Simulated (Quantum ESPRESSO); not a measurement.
**CrSe2: magnetism against volume**

Aim: follow moments and order energies of CrSe2 with volume.

Calculated with Quantum ESPRESSO 7.5; PBEsol with U = 3.5 eV on Cr d (ortho-atomic projectors); plane waves with GBRV 1.5 PBEsol potentials, no spin-orbit coupling.

### 1. The structure

Symmetry: P-3m1, No. 164, trigonal system. Conventional cell: a = 3.528 Å, b = 3.528 Å, c = 5.773 Å, α = 90.00°, β = 90.00°, γ = 120.00°. Nearest to Cr lie 6 Se at 2.49 Å. Se has 3 Cr at 2.49 Å nearest. Farther neighbours and most contacts between anions are not listed.

The cell comes from Materials Project 2023-11-01, a database of computed structures, and need not be the stable phase.

### 2. Volume 0.94, ferro +

All lengths scale alike; the factor is that of the volume. Atoms keep their fractional places. Seeded atoms are those given a starting moment.

Contents of pw.in:

```
&CONTROL
  calculation = 'scf'
  prefix = 'pwscf'
  outdir = './tmp'
  pseudo_dir = './pseudo'
  disk_io = 'nowf'
  tprnfor = .true.
  tstress = .true.
/
&SYSTEM
  ibrav = 0
  nat = 3
  ntyp = 2
  ecutwfc = 40
  ecutrho = 280
  nbnd = 22
  occupations = 'smearing'
  smearing = 'fd'
  degauss = 0.00734986
  nspin = 2
  starting_magnetization(1) = 0.2143
  starting_magnetization(2) = 0
/
&ELECTRONS
  conv_thr = 6d-09
  electron_maxstep = 150
  mixing_beta = 0.3
/
ATOMIC_SPECIES
Cr     51.9961 cr_pbesol_v1.5.uspp.F.UPF
Se     78.9710 se_pbesol_v1.uspp.F.UPF
CELL_PARAMETERS angstrom
   3.4560442518    0.0000000000    0.0000000000
  -1.7280221259    2.9930221187    0.0000000000
   0.0000000000    0.0000000000    5.6551769200
ATOMIC_POSITIONS crystal
Cr      0.0000000000    0.0000000000    0.0000000000
Se      0.6666666700    0.3333333300    0.7528510100
Se      0.3333333300    0.6666666700    0.2471489900
K_POINTS automatic
8 8 4 0 0 0
HUBBARD {ortho-atomic}
U Cr-3d 3.5000
```

Run with:

```
> OMP_NUM_THREADS=1 mpirun -n 2 pw.x -nk 2 -in pw.in > pw.out
```

The log of the run:

```text
Program PWSCF v.7.5 starts

     Message from routine setup:
     using ibrav=0 with symmetry is DISCOURAGED, use correct ibrav instead

     K-points division:     npool     =       2
     Subspace diagonalization in iterative solution of the eigenvalue problem:

     bravais-lattice index     =            0
     lattice parameter (alat)  =       6.5310  a.u.
     unit-cell volume          =     394.7590 (a.u.)^3
     number of atoms/cell      =            3
     number of atomic types    =            2
     number of electrons       =        26.00
     number of Kohn-Sham states=           22
     kinetic-energy cutoff     =      40.0000  Ry
     charge density cutoff     =     280.0000  Ry
     scf convergence threshold =      6.0E-09
     mixing beta               =       0.3000
     number of iterations used =            8  plain     mixing
     Exchange-correlation= SLA  PW   PSX  PSC
                           (   1   4  10   8   0   0   0)
     Hubbard projectors: ortho-atomic
     Hubbard parameters of DFT+U (Dudarev formulation) in eV:
     U(Cr-3d) =  3.5000

     Internal variables: lda_plus_u =T, lda_plus_u_kind = 0

     Internal variables: orbital_resolved =F, hub_pot_fix =F, apply_U = F

     celldm(1)=   6.530977  celldm(2)=   0.000000  celldm(3)=   0.000000
     celldm(4)=   0.000000  celldm(5)=   0.000000  celldm(6)=   0.000000

     crystal axes: (cart. coord. in units of alat)
               a(1) = (   1.000000   0.000000   0.000000 )
               a(2) = (  -0.500000   0.866025   0.000000 )
               a(3) = (   0.000000   0.000000   1.636315 )

     reciprocal axes: (cart. coord. in units 2 pi/alat)
               b(1) = (  1.000000  0.577350 -0.000000 )
               b(2) = (  0.000000  1.154701  0.000000 )
               b(3) = (  0.000000 -0.000000  0.611129 )

     PseudoPot. # 1 for Cr read from file:
     cr_pbesol_v1.5.uspp.F.UPF
     Pseudo is Ultrasoft + core correction, Zval = 14.0

     PseudoPot. # 2 for Se read from file:
     se_pbesol_v1.uspp.F.UPF
     Pseudo is Ultrasoft + core correction, Zval =  6.0

     atomic species   valence    mass     pseudopotential
     Cr               14.00    51.99610     Cr( 1.00)
     Se                6.00    78.97100     Se( 1.00)

     Starting magnetic structure
     atomic species   magnetization
     Cr              0.214
     Se              0.000

     12 Sym. Ops., with inversion, found

   Cartesian axes

     site n.     atom                  positions (alat units)
         1        Cr     tau(   1) = (   0.0000000   0.0000000   0.0000000  )
         2        Se     tau(   2) = (   0.5000000   0.2886751   1.2319014  )
         3        Se     tau(   3) = (  -0.0000000   0.5773503   0.4044136  )

     number of k points=    35  Fermi-Dirac smearing, width (Ry)=  0.0073
                       cart. coord. in units 2pi/alat
        k(    1) = (   0.0000000   0.0000000   0.0000000), wk =   0.0039062
        k(    2) = (   0.0000000   0.0000000   0.1527823), wk =   0.0078125
        k(    3) = (   0.0000000   0.0000000  -0.3055646), wk =   0.0039062
        k(    4) = (   0.0000000   0.1443376   0.0000000), wk =   0.0234375
        k(    5) = (   0.0000000   0.1443376   0.1527823), wk =   0.0234375
        [... 30 further k-points ...]

     Dense  grid:    31215 G-vectors     FFT dimensions: (  36,  36,  60)

     Smooth grid:    13429 G-vectors     FFT dimensions: (  27,  27,  45)

     Check: negative core charge=   -0.000002
     Generating pointlists ...
     new r_m :   0.2908 (alat units)  1.8990 (a.u.) for type    1
     new r_m :   0.2908 (alat units)  1.8990 (a.u.) for type    2

     Initial potential from superposition of free atoms

     starting charge      24.9999, renormalised to      26.0000

     negative rho (up, down):  9.263E-04 5.962E-04

     STARTING HUBBARD OCCUPATIONS:

     =================== HUBBARD OCCUPATIONS ===================
     ------------------------ ATOM    1 ------------------------
     Tr[ns(  1)] (up, down, total) =   3.40000  0.00000  3.40000
     Atomic magnetic moment for atom   1 =   3.40000
     [... lines left out ...]
     Number of occupied Hubbard levels =    3.4000

     Atomic wfc used for Hubbard projectors are orthogonalized

     Starting wfcs are   18 randomized atomic wfcs +    4 random wfcs

     Self-consistent Calculation

     iteration #  1     ecut=    40.00 Ry     beta= 0.30
     Davidson diagonalization with overlap
     ethr =  1.00E-02,  avg # of iterations =  5.3

     =================== HUBBARD OCCUPATIONS ===================
     ------------------------ ATOM    1 ------------------------
     Tr[ns(  1)] (up, down, total) =   3.23086  0.53808  3.76894
     Atomic magnetic moment for atom   1 =   2.69277
     [... lines left out ...]
     Number of occupied Hubbard levels =    3.7689

     negative rho (up, down):  7.087E-04 9.872E-04

     total energy              =    -261.71630154 Ry
     estimated scf accuracy    <       0.67905372 Ry

     total magnetization       =     2.10 Bohr mag/cell
     absolute magnetization    =     3.14 Bohr mag/cell

     iteration #  2     ecut=    40.00 Ry     beta= 0.30
     Davidson diagonalization with overlap
     ethr =  2.61E-03,  avg # of iterations =  2.0

     negative rho (up, down):  4.812E-04 1.073E-03

     total energy              =    -261.80841123 Ry
     estimated scf accuracy    <       0.88088749 Ry

     total magnetization       =     2.75 Bohr mag/cell
     absolute magnetization    =     3.66 Bohr mag/cell

     [... further iterations left out ...]

     iteration # 12     ecut=    40.00 Ry     beta= 0.30
     Davidson diagonalization with overlap
     ethr =  6.67E-11,  avg # of iterations =  4.2

     negative rho (up, down):  0.000E+00 3.202E-03

     total energy              =    -261.91806228 Ry
     estimated scf accuracy    <       0.00000002 Ry

     total magnetization       =     2.56 Bohr mag/cell
     absolute magnetization    =     3.82 Bohr mag/cell

     iteration # 13     ecut=    40.00 Ry     beta= 0.30
     Davidson diagonalization with overlap
     ethr =  6.21E-11,  avg # of iterations =  2.0

     negative rho (up, down):  0.000E+00 3.202E-03

     Magnetic moment per site  (integrated on atomic sphere of radius R)
     atom   1 (R=0.291)  charge= 12.0686  magn=  2.8723
     atom   2 (R=0.291)  charge=  3.5655  magn= -0.2181
     atom   3 (R=0.291)  charge=  3.5655  magn= -0.2181

     End of self-consistent calculation

     =================== HUBBARD OCCUPATIONS ===================
     ------------------------ ATOM    1 ------------------------
     Tr[ns(  1)] (up, down, total) =   3.90367  0.65513  4.55879
     Atomic magnetic moment for atom   1 =   3.24854
     [... lines left out ...]
     Number of occupied Hubbard levels =    4.5588

     [... lines left out ...]
     the Fermi energy is     8.3081 ev

!    total energy              =    -261.91806233 Ry
     estimated scf accuracy    <          7.1E-10 Ry
     smearing contrib. (-TS)   =      -0.00286306 Ry
     internal energy E=F+TS    =    -261.91519927 Ry

     The total energy is F=E-TS. E is the sum of the following terms:
     one-electron contribution =    -138.06290663 Ry
     hartree contribution      =      79.29207267 Ry
     xc contribution           =     -81.29818451 Ry
     ewald contribution        =    -121.99870215 Ry
     Hubbard energy            =       0.15252135 Ry

     total magnetization       =     2.56 Bohr mag/cell
     absolute magnetization    =     3.82 Bohr mag/cell

     convergence has been achieved in  13 iterations

     negative rho (up, down):  0.000E+00 3.202E-03

     Forces acting on atoms (cartesian axes, Ry/au):

     atom    1 type  1   force =     0.00000000    0.00000000    0.00000000
     atom    2 type  2   force =     0.00000000    0.00000000   -0.03609215
     atom    3 type  2   force =     0.00000000    0.00000000    0.03609215

     Total force =     0.051042     Total SCF correction =     0.000028

     Computing stress (Cartesian axis) and pressure

     negative rho (up, down):  0.000E+00 3.202E-03
          total   stress  (Ry/bohr**3)                   (kbar)     P=       67.74
   0.00049654   0.00000000   0.00000000           73.04        0.00        0.00
   0.00000000   0.00049654   0.00000000            0.00       73.04        0.00
   0.00000000   0.00000000   0.00038838            0.00        0.00       57.13

=------------------------------------------------------------------------------=
   JOB DONE.
=------------------------------------------------------------------------------=
```

Run time: 55 s. Hardware: 2 MPI ranks of AMD EPYC 7R13 (Zen 3), shared host; peak memory 0.3 GiB; 1.8 min of CPU time.

Spin moment in the atom's sphere by atom:

```tsv
atom	spin moment in the atom's sphere (μB)
Cr1	2.87
Se2	-0.22
Se3	-0.22
```

Read from the output:

| Item | Value |
| --- | --- |
| smearing term TS | 0.03895 eV |
| pressure | 6.774 GPa |
| magnetization | 2.559 μB |
| absolute magnetization | 3.824 μB |
| final state | ferromagnetic |

### 3. Volume 0.94, antiferro q=(0,1/2,1/2) +-

The wavevector q is in fractions of the reciprocal vectors of the crystal's primitive cell, as the cells of these inputs are built from it; moments change sign between cells as cos(2π q·R).

Contents of pw.in:

```
&CONTROL
  calculation = 'scf'
  prefix = 'pwscf'
  outdir = './tmp'
  pseudo_dir = './pseudo'
  disk_io = 'nowf'
  tprnfor = .true.
  tstress = .true.
/
&SYSTEM
  ibrav = 0
  nat = 6
  ntyp = 3
  ecutwfc = 40
  ecutrho = 280
  nbnd = 36
  occupations = 'smearing'
  smearing = 'fd'
  degauss = 0.00734986
  nspin = 2
  starting_magnetization(1) = 0.2143
  starting_magnetization(2) = -0.2143
  starting_magnetization(3) = 0
/
&ELECTRONS
  conv_thr = 1.2d-08
  electron_maxstep = 150
  mixing_beta = 0.3
/
ATOMIC_SPECIES
Cr1    51.9961 cr_pbesol_v1.5.uspp.F.UPF
Cr2    51.9961 cr_pbesol_v1.5.uspp.F.UPF
Se     78.9710 se_pbesol_v1.uspp.F.UPF
CELL_PARAMETERS angstrom
   3.4560442518    0.0000000000    0.0000000000
  -3.4560442518    5.9860442373    0.0000000000
  -1.7280221259    2.9930221187    5.6551769200
ATOMIC_POSITIONS crystal
Cr1     0.0000000000    0.0000000000    0.0000000000
Cr2     0.0000000000    0.5000000000    0.0000000000
Se      0.6666666700    0.7902411600    0.7528510100
Se      0.6666666700    0.2902411600    0.7528510100
Se      0.3333333300    0.2097588400    0.2471489900
Se      0.3333333300    0.7097588400    0.2471489900
K_POINTS automatic
8 4 4 0 0 0
HUBBARD {ortho-atomic}
U Cr1-3d 3.5000
U Cr2-3d 3.5000
```

The log of the run:

```text
     [... lines left out ...]
Program PWSCF v.7.5 starts
     [... lines left out ...]
     number of atoms/cell      =            6
     [... lines left out ...]
     number of electrons       =        52.00
     number of Kohn-Sham states=           36
     kinetic-energy cutoff     =      40.0000  Ry
     charge density cutoff     =     280.0000  Ry
     scf convergence threshold =      1.2E-08
     [... lines left out ...]
      4 Sym. Ops., with inversion, found
     [... lines left out ...]
     number of k points=    56  Fermi-Dirac smearing, width (Ry)=  0.0073
     [... lines left out ...]
     iteration # 14     ecut=    40.00 Ry     beta= 0.30
     [... lines left out ...]
     Magnetic moment per site  (integrated on atomic sphere of radius R)
     atom   1 (R=0.291)  charge= 12.0643  magn=  2.8090
     atom   2 (R=0.291)  charge= 12.0643  magn= -2.8090
     atom   3 (R=0.291)  charge=  3.5649  magn=  0.0320
     atom   4 (R=0.291)  charge=  3.5649  magn= -0.0320
     atom   5 (R=0.291)  charge=  3.5649  magn=  0.0320
     atom   6 (R=0.291)  charge=  3.5649  magn= -0.0320
     [... lines left out ...]
     Tr[ns(  1)] (up, down, total) =   3.86848  0.68741  4.55588
     [... lines left out ...]
     Tr[ns(  2)] (up, down, total) =   0.68741  3.86848  4.55589
     [... lines left out ...]
     the Fermi energy is     8.3243 ev
!    total energy              =    -523.82362324 Ry
     estimated scf accuracy    <          9.6E-09 Ry
     smearing contrib. (-TS)   =      -0.00697492 Ry
     [... lines left out ...]
     total magnetization       =    -0.00 Bohr mag/cell
     absolute magnetization    =     6.84 Bohr mag/cell
     convergence has been achieved in  14 iterations
     [... lines left out ...]
     Total force =     0.083333     Total SCF correction =     0.000067
     [... lines left out ...]
          total   stress  (Ry/bohr**3)                   (kbar)     P=       67.17
     [... lines left out ...]
```

Elapsed: 6.1 min, on 2 MPI ranks; peak memory 0.67 GiB.

Spin moment in the atom's sphere by atom:

```tsv
atom	spin moment in the atom's sphere (μB)
Cr1	2.81
Cr2	-2.81
Se3	0.03
Se4	-0.03
Se5	0.03
Se6	-0.03
```

Numbers from this step:

| Property | Result |
| --- | --- |
| smearing term TS | 0.09490 eV |
| pressure | 6.717 GPa |
| magnetization | 0 μB |
| absolute magnetization | 6.84 μB |
| final state | antiferromagnetic |

[end of part 1 of 2]

[Logs and program files are shortened in this print: banners, set-up blocks, solver, clock and traceback lines can be left out without a mark of their own.]

[Logs are printed without paths, hosts, clocks, repeated set-up lines and the standing remarks that a program may print on its own settings, such as how far it seeks lower states.]

[Hosts, paths, dates, database ids (printed as entryN), source tags and the programs' standing remarks are cut or masked in the printed files.]

[Where a cell is said to come from a database of computed structures, the database is the Materials Project.]
